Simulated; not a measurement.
# InSe (layers cut from the bulk crystal): a many-body input that goes wrong, and its mend

What is wrong with this input for InSe (layers cut from the bulk crystal)?

Main program and level: unnamed code; G0W0 on PBE, plane waves, PAW.

## 1. Set-up

The cell holds 4 atoms: 2 Se and 2 In. Its edges and angles: a = 4.028 Å, b = 4.028 Å, c = 34.000 Å, α = 90.0°, β = 90.0°, γ = 120.0°. It derives from InSe. Vacuum lies along c.

The structure was relaxed with PBE-D3(BJ). The runs that relaxed it are not among those shown. The default PAW set here is soft_2. Its files were made with PBE. The Coulomb interaction is cut off across the vacuum.

## 2. First try

input.yaml reads:

```yaml
crystal:
  lattice:
    - [4.0283608186, 0.0, 0.0]
    - [-2.0141804093, 3.4886628045, 0.0]
    - [0.0, 0.0, 34.0]
  atoms:
    - { symbol: Se, position: [0.3333333333, 0.6666666667, 0.4208345916] }
    - { symbol: In, position: [0.6666666667, 0.3333333333, 0.4589064024] }
    - { symbol: In, position: [0.6666666667, 0.3333333333, 0.5410935976] }
    - { symbol: Se, position: [0.3333333333, 0.6666666667, 0.5791654084] }
  periodic: [true, true, false]
kpoints:
  mp_grid: { grid: [1, 1, 1] }
hamiltonian:
  xc: pbe
scf:
  occupations: { method: fixed }
gw:
  n_empty_bands: 504
  ecut_chi: 60
  qp_bands: [v2, c2]
  qp_kpoints: band_edges
  screening: { model: contour_deformation }
```

Started as:

```
dft run input.yaml --threads 3 --pin off --max-ram 92160MiB --backend cuda --events-out ev --progress --plain --runs-dir out --devices 1 --max-vram 13GiB  # rebuilt from the run's record
```

Numbers of over 12 decimals in the logs are rounded to 6 here.

Log:

```text
GPUs: using 1 of 1 available (devices: 1).
Engine: dft, x86_64-unknown-linux-gnu
Pseudopotentials: kind: paw
Pseudopotential: Se, paw, valence charge 16, recommended cutoff 420 eV (normal), Se.paw
Pseudopotential: In, paw, valence charge 13, recommended cutoff 420 eV (normal), In.paw
Functional definition: PBE
  parameter kappa = 0.804
  parameter beta = 0.066725
  exchange = pbe_x(kappa = kappa, mu = beta*pi^2/3)
  correlation = pbe_c(beta = beta)
device memory: the entry about to start is reckoned to put 1.6 GiB on a device that reports 61.8 GiB free (of which the cap on the GPU budget leaves the run 13.0 GiB)
GPU FFT provider: cuFFT
GPU libraries: cuBLAS 13.8.2, cuFFT 12.4.0, cuSOLVER 12.3.4
Crystal: 4 atoms, lattice volume = 477.822 Å³
Basis set: ecut = 420 eV, 9353 PW (Γ)
Bands: 35, of which v1, the nominal top of the filled ones, is band 29 counted from 1 (28 counted from 0)
Symmetry: 12 space group operations
Space group: P-6m2 (ITA 187), of the structure as read, at distance tolerance 7.8e-5 Å
k-points: 1
Non-local potential: Se, projectors of the file, l = 0: 2, l = 1: 2, l = 2: 3, l = 3: 1
Non-local potential: In, projectors of the file, l = 0: 2, l = 1: 2, l = 2: 2, l = 3: 2
PAW form: soft (Blöchl's): semilocal exchange-correlation on the pseudo side does not see the compensation charge
PAW one-centre angular grid: Se, 590 points (default); XC on 64 Gauss nodes
PAW one-centre angular grid: In, 590 points (default); XC on 64 Gauss nodes
Initial density: superposition of atomic densities (neutral atoms: chi_scale 0, normalization atom), corrected by the library's trained network
Initial wavefunctions: pseudopotential atomic-orbital guess
GPU buffer pool allocated for 174960 grid points (all kernels)
GPU transforms: local potential and band sums: pruned to the plane-wave sphere, on 25×25×225
Functional: x = pbe(κ = 0.804, μ = 0.219515), c = pbe(β = 0.066725)
SCF iter   1: F=—  HF=-22125.473634 eV  |F-HF|=—  |Δ(HF+E_count)|=         —  Δρ=2.01e-2  dr2=4.52e0  ethr=1.77e-3  ⟨swp⟩=6.0  Hψ=138  notcnv=0  defer=4
preconditioner: auto → Resta (q_TF=auto, 1.920 Å⁻¹)  ε∞=1.6  [insulator: Δε(μ)=1.693 eV  Ē_g=13.371 eV  n_scr=62 (ndim 8)  ℏωp=10.5 eV  f_vac=0.738  ε∞_Penn≈1.6  vacuum switching on, ρ_ref=1.3e-2 e/Å³]
SCF iter   2: F=—  HF=-22124.795554 eV  |F-HF|=—  |Δ(HF+E_count)|=   6.78e-1  Δρ=9.85e-3  dr2=1.71e0  ethr=1.77e-3  ⟨swp⟩=5.0  Hψ=107  notcnv=0  defer=4
SCF iter   3: F=—  HF=-22124.525539 eV  |F-HF|=—  |Δ(HF+E_count)|=   2.70e-1  Δρ=5.60e-3  dr2=1.85e-1  ethr=1.77e-3  ⟨swp⟩=4.0  Hψ=73  notcnv=0  defer=4
SCF iter   4: F=—  HF=-22124.529930 eV  |F-HF|=—  |Δ(HF+E_count)|=   4.39e-3  Δρ=1.48e-3  dr2=1.43e-2  ethr=3.20e-4  ⟨swp⟩=3.0  Hψ=45  notcnv=0  defer=4
SCF iter   5: F=—  HF=-22124.530639 eV  |F-HF|=—  |Δ(HF+E_count)|=   7.08e-4  Δρ=3.46e-4  dr2=7.58e-4  ethr=2.47e-5  ⟨swp⟩=3.0  Hψ=67  notcnv=0  defer=4
SCF iter   6: F=—  HF=-22124.531032 eV  |F-HF|=—  |Δ(HF+E_count)|=   3.94e-4  Δρ=1.38e-4  dr2=9.59e-5  ethr=1.31e-6  ⟨swp⟩=3.0  Hψ=65  notcnv=0  defer=4
SCF iter   7: F=—  HF=-22124.531015 eV  |F-HF|=—  |Δ(HF+E_count)|=   1.76e-5  Δρ=3.82e-5  dr2=9.63e-6  ethr=1.65e-7  ⟨swp⟩=3.0  Hψ=70  notcnv=0  defer=4
SCF iter   8: F=—  HF=-22124.531018 eV  |F-HF|=—  |Δ(HF+E_count)|=   3.37e-6  Δρ=7.98e-6  dr2=3.80e-7  ethr=1.66e-8  ⟨swp⟩=3.0  Hψ=67  notcnv=0  defer=4
SCF iter   9: F=-22124.531018 eV  HF=-22124.531018 eV  |F-HF|=2.18e-8  |Δ(HF+E_count)|=   6.14e-7  Δρ=3.16e-6  dr2=6.62e-8  ethr=1.72e-10  ⟨swp⟩=16.0  Hψ=191  notcnv=0
SCF 1 converged in 9 iterations: F = -22124.531018 eV  dr2 = 6.62e-8
[...]
device memory: the entry about to start is reckoned to put 1.9 GiB on a device that reports 59.4 GiB free (of which the cap on the GPU budget leaves the run 13.0 GiB)
NSCF: frozen V_eff on 1 k-points
[...]
device memory: the entry about to start is reckoned to put 2.1 GiB on a device that reports 59.4 GiB free (of which the cap on the GPU budget leaves the run 13.0 GiB)
NSCF: frozen V_eff on 1 k-points
G₀W₀ screening: q 1/1
G₀W₀ self-energy: k 1/1
device memory: the entry about to start is reckoned to put 1.3 GiB on a device that reports 57.6 GiB free (of which the cap on the GPU budget leaves the run 13.0 GiB)
NSCF: frozen V_eff on 1 k-points
device memory: the entry about to start is reckoned to put 1.3 GiB on a device that reports 57.6 GiB free (of which the cap on the GPU budget leaves the run 13.0 GiB)
NSCF: frozen V_eff on 1 k-points
SCF converged after 9 iterations
Free energy (F): -22124.531018 eV
Harris-Foulkes:  -22124.531018 eV  (|F-HF|=2.18e-8)
Internal energy: -22124.531018 eV  (E = F + TS)
E sigma→0 (E₀):  -22124.531018 eV
Fermi energy:    -6.340642 eV
--- Per-component energies (eV) ---
  E_band       = -1637.928723
  E_kinetic    = 742.926930
  E_local      = -135844.963364  (includes V_loc(G=0)·N_el)
  E_nonlocal   = -457.655054
  E_hartree    = 67243.908192
  E_xc         = -641.306174
  E_vxc        = -397.816382  (∫ρ·V_xc dr)
  E_paw        = -12133.161102  (= ΣΔE_a)
  E_vpaw       = -168.227167  (= ΣTr[D̂ρ^β])
  E_aug_tail   = -0.001149  (compensation charges beyond the density's cutoff)
  E_ewald      = 58965.720703
  E_smearing   = -0.000000  (= −TS)
  E_closure    = -0.000000  (closes the sum)
  Σ components = -22124.531018   (vs F -22124.531018, Δ=0.00e0)
--- Band table (eV) ---
  k-point 0: bands = [... 25 lower, -6.4730, -6.4692, -6.3406, -6.3406, -4.8487, -3.8262, -2.0154, -2.0154, ... 2 higher]
--- G₀W₀: contour deformation, 6 samples at zero and on the imaginary axis and 1 off it, 1 q-point, 504 empty bands' worth ---
  eigenvalues of the whole cell's RPA ε∞ on this k-mesh (on a slab, of 1 + 4πα/V) = 1.2283, 18.9419, 18.9419; static W/v taken at q = 0 is 0.103146
  gw.qp_kpoints: band_edges: 1 of 1 stored k-point solved, in 1 pass; an edge of the gap read off the rows below is read off those points alone
  `?` marks the rows in doubt; gw_qp.tsv's column doubts and the gw_qp event give each row's grounds
    ik  band        ε_KS         Σx   Σc(E_QP)       V_xc       Z   E_QP_lin       E_QP  E_QP is
     0    28     -6.3406   -19.0691     4.2987   -15.5520  0.6914    -5.5753    -5.5590  root
     0    29     -6.3406   -19.0691     4.2987   -15.5520  0.6914    -5.5753    -5.5590  root
     0    30     -4.8487   -13.2699    -3.4429   -13.0946  0.7125    -8.2091    -8.4670  root ?
     0    31     -3.8262    -7.1821    -5.8220   -12.0701  0.6979    -4.7263    -4.7602  root
```

Wall time 11 s (1 × NVIDIA H100 80GB HBM3 (shared by 6 runs) with 3 threads of AMD EPYC 7R13 (Zen 3), shared host); peak memory 1.3 GiB.

**What went wrong?**

The run ended normally, though the input holds a fault or crude settings.

The fault: one k-point. One point can't sample the density or the screening of a small cell, and the band edges may lie elsewhere in the zone.

It printed a gap of -2.91 eV, which is an artefact of the settings.

## 3. A better input

Now the one-shot GW correction: screening in the RPA, then the self-energy of the levels asked for.

Changes to input.yaml since step 2:

```diff
@@ -12,3 +12,3 @@
 kpoints:
-  mp_grid: { grid: [1, 1, 1] }
+  mp_grid: { grid: [3, 3, 1] }
 hamiltonian:
@@ -18,4 +18,4 @@
 gw:
-  n_empty_bands: 504
-  ecut_chi: 60
+  n_empty_bands: 360
+  ecut_chi: 48.0
   qp_bands: [v2, c2]
```

Log:

```text
GPUs: using 1 of 1 available (devices: 1).
[...]
GPU FFT provider: cuFFT
GPU libraries: cuBLAS 13.8.2, cuFFT 12.4.0, cuSOLVER 12.3.4
Crystal: 4 atoms, lattice volume = 477.822 Å³
Basis set: ecut = 420 eV, 9353 PW (Γ)
Bands: 35, of which v1, the nominal top of the filled ones, is band 29 counted from 1 (28 counted from 0)
[... 1 set-up line as in the run before ...]
[...]
k-points: 3 of 9 (time reversal used)
[...]
GPU buffer pool allocated for 174960 grid points (all kernels)
[...]
SCF iter   1: F=—  HF=-22135.596491 eV  |F-HF|=—  |Δ(HF+E_count)|=         —  Δρ=7.07e-4  dr2=3.12e-3  ethr=1.77e-3  ⟨swp⟩=6.3  Hψ=425  notcnv=0  defer=12
[...]
SCF iter   7: F=-22135.597190 eV  HF=-22135.597190 eV  |F-HF|=8.12e-9  |Δ(HF+E_count)|=   2.86e-7  Δρ=2.55e-6  dr2=4.41e-8  ethr=1.72e-10  ⟨swp⟩=18.7  Hψ=534  notcnv=0
SCF 1 converged in 7 iterations: F = -22135.597190 eV  dr2 = 4.41e-8
[...]
conduction bottom: of the k-points left out ik 2 came nearest to being solved in a further pass, in band 30 (counted from 1, as in the quasiparticle table): it holds the edge there only if its correction is more favourable than any solved in that band by at least 0.836 eV; those differ by 0.114 eV
[...]
0    28     -6.2607   -18.2660     2.3552   -15.6154  0.7178    -6.5592    -6.5561  root
     0    29     -5.9840   -14.8295     1.3950   -13.2609  0.7313    -6.1584    -6.1576  root
     0    30     -4.2975    -9.7194    -3.0586   -13.2076  0.7499    -3.8627    -3.8679  root
     0    31     -3.0840    -7.8022    -3.7625   -12.0919  0.7414    -2.5512    -2.5567  root
     1    28     -6.9995   -17.6520     2.4777   -14.8164  0.7094    -7.3626    -7.3574  root
     1    29     -6.2557   -15.4413     1.6200   -13.5544  0.7295    -6.5250    -6.5227  root
     1    30     -3.4120    -6.9897    -3.3813   -10.6864  0.7534    -3.0935    -3.0966  root
     1    31     -3.2779   -10.1646    -3.3241   -14.0768  0.7447    -2.6780    -2.6898  root
[key lines of the parts left out:]
SCF converged after 7 iterations
Free energy (F): -22135.597190 eV
Fermi energy:    -5.983978 eV
```

Run time: 17 s. Hardware: 1 × NVIDIA H100 80GB HBM3 (shared by 6 runs) with 3 threads; peak memory 1.5 GiB.

This step gave:

```
bands summed                                 : 389
plane waves in the screening matrix          : 351
q-points in the mesh                         : 9
G0W0 gap on the mesh                         : 2.290 eV
k of the valence top                         : 0, 0, 0
k of the conduction bottom                   : 0, 0, 0
starting gap on the mesh                     : 1.686 eV
Z at the valence top                         : 0.7313
Z at the conduction bottom                   : 0.7499
least direct G0W0 gap on the computed points : 2.290 eV
```

The gap on the mesh goes from 1.69 eV to 2.29 eV, a correction of +0.60 eV. Between the two edge states, bare exchange in place of the xc potential would open the gap by 5.06 eV, and correlation takes back 4.45 eV.

## 4. Results

| Quantity | Value |
| --- | --- |
| first try | converged after 11 s |
| better run | G0W0 gap on the mesh 2.29 eV (3×3×1 mesh, 360 empty bands, screening to 48 eV) |

What this shows: The second run differs in: mesh, empty bands and screening cutoff (eV). Bands and cutoff are finite, so the gap is not at the basis limit. The miss can reach some tenths of an eV and take either sign; the mesh is an error of its own. The mesh in the plane is coarse for a sheet; gap and any exciton binding can still move on denser ones. The many-body steps are scalar-relativistic: spin-orbit coupling is not in them.

[Paths, hosts, dates, memory and timing lines, banners, echoed tables and standing remarks are left out of the program output.]

[Logs are printed without paths, hosts, clocks, repeated set-up lines and the standing remarks that a program may print on its own settings, such as how far it seeks lower states.]

[Runs of the session that timed out or met a known fault of the program may be left out.]

[Cells called generated may have been cut or substituted from an entry of the Crystallography Open Database or the Materials Project.]

[Hosts, paths, dates, database ids (printed as entryN), source tags and the programs' standing remarks are cut or masked in the printed files.]
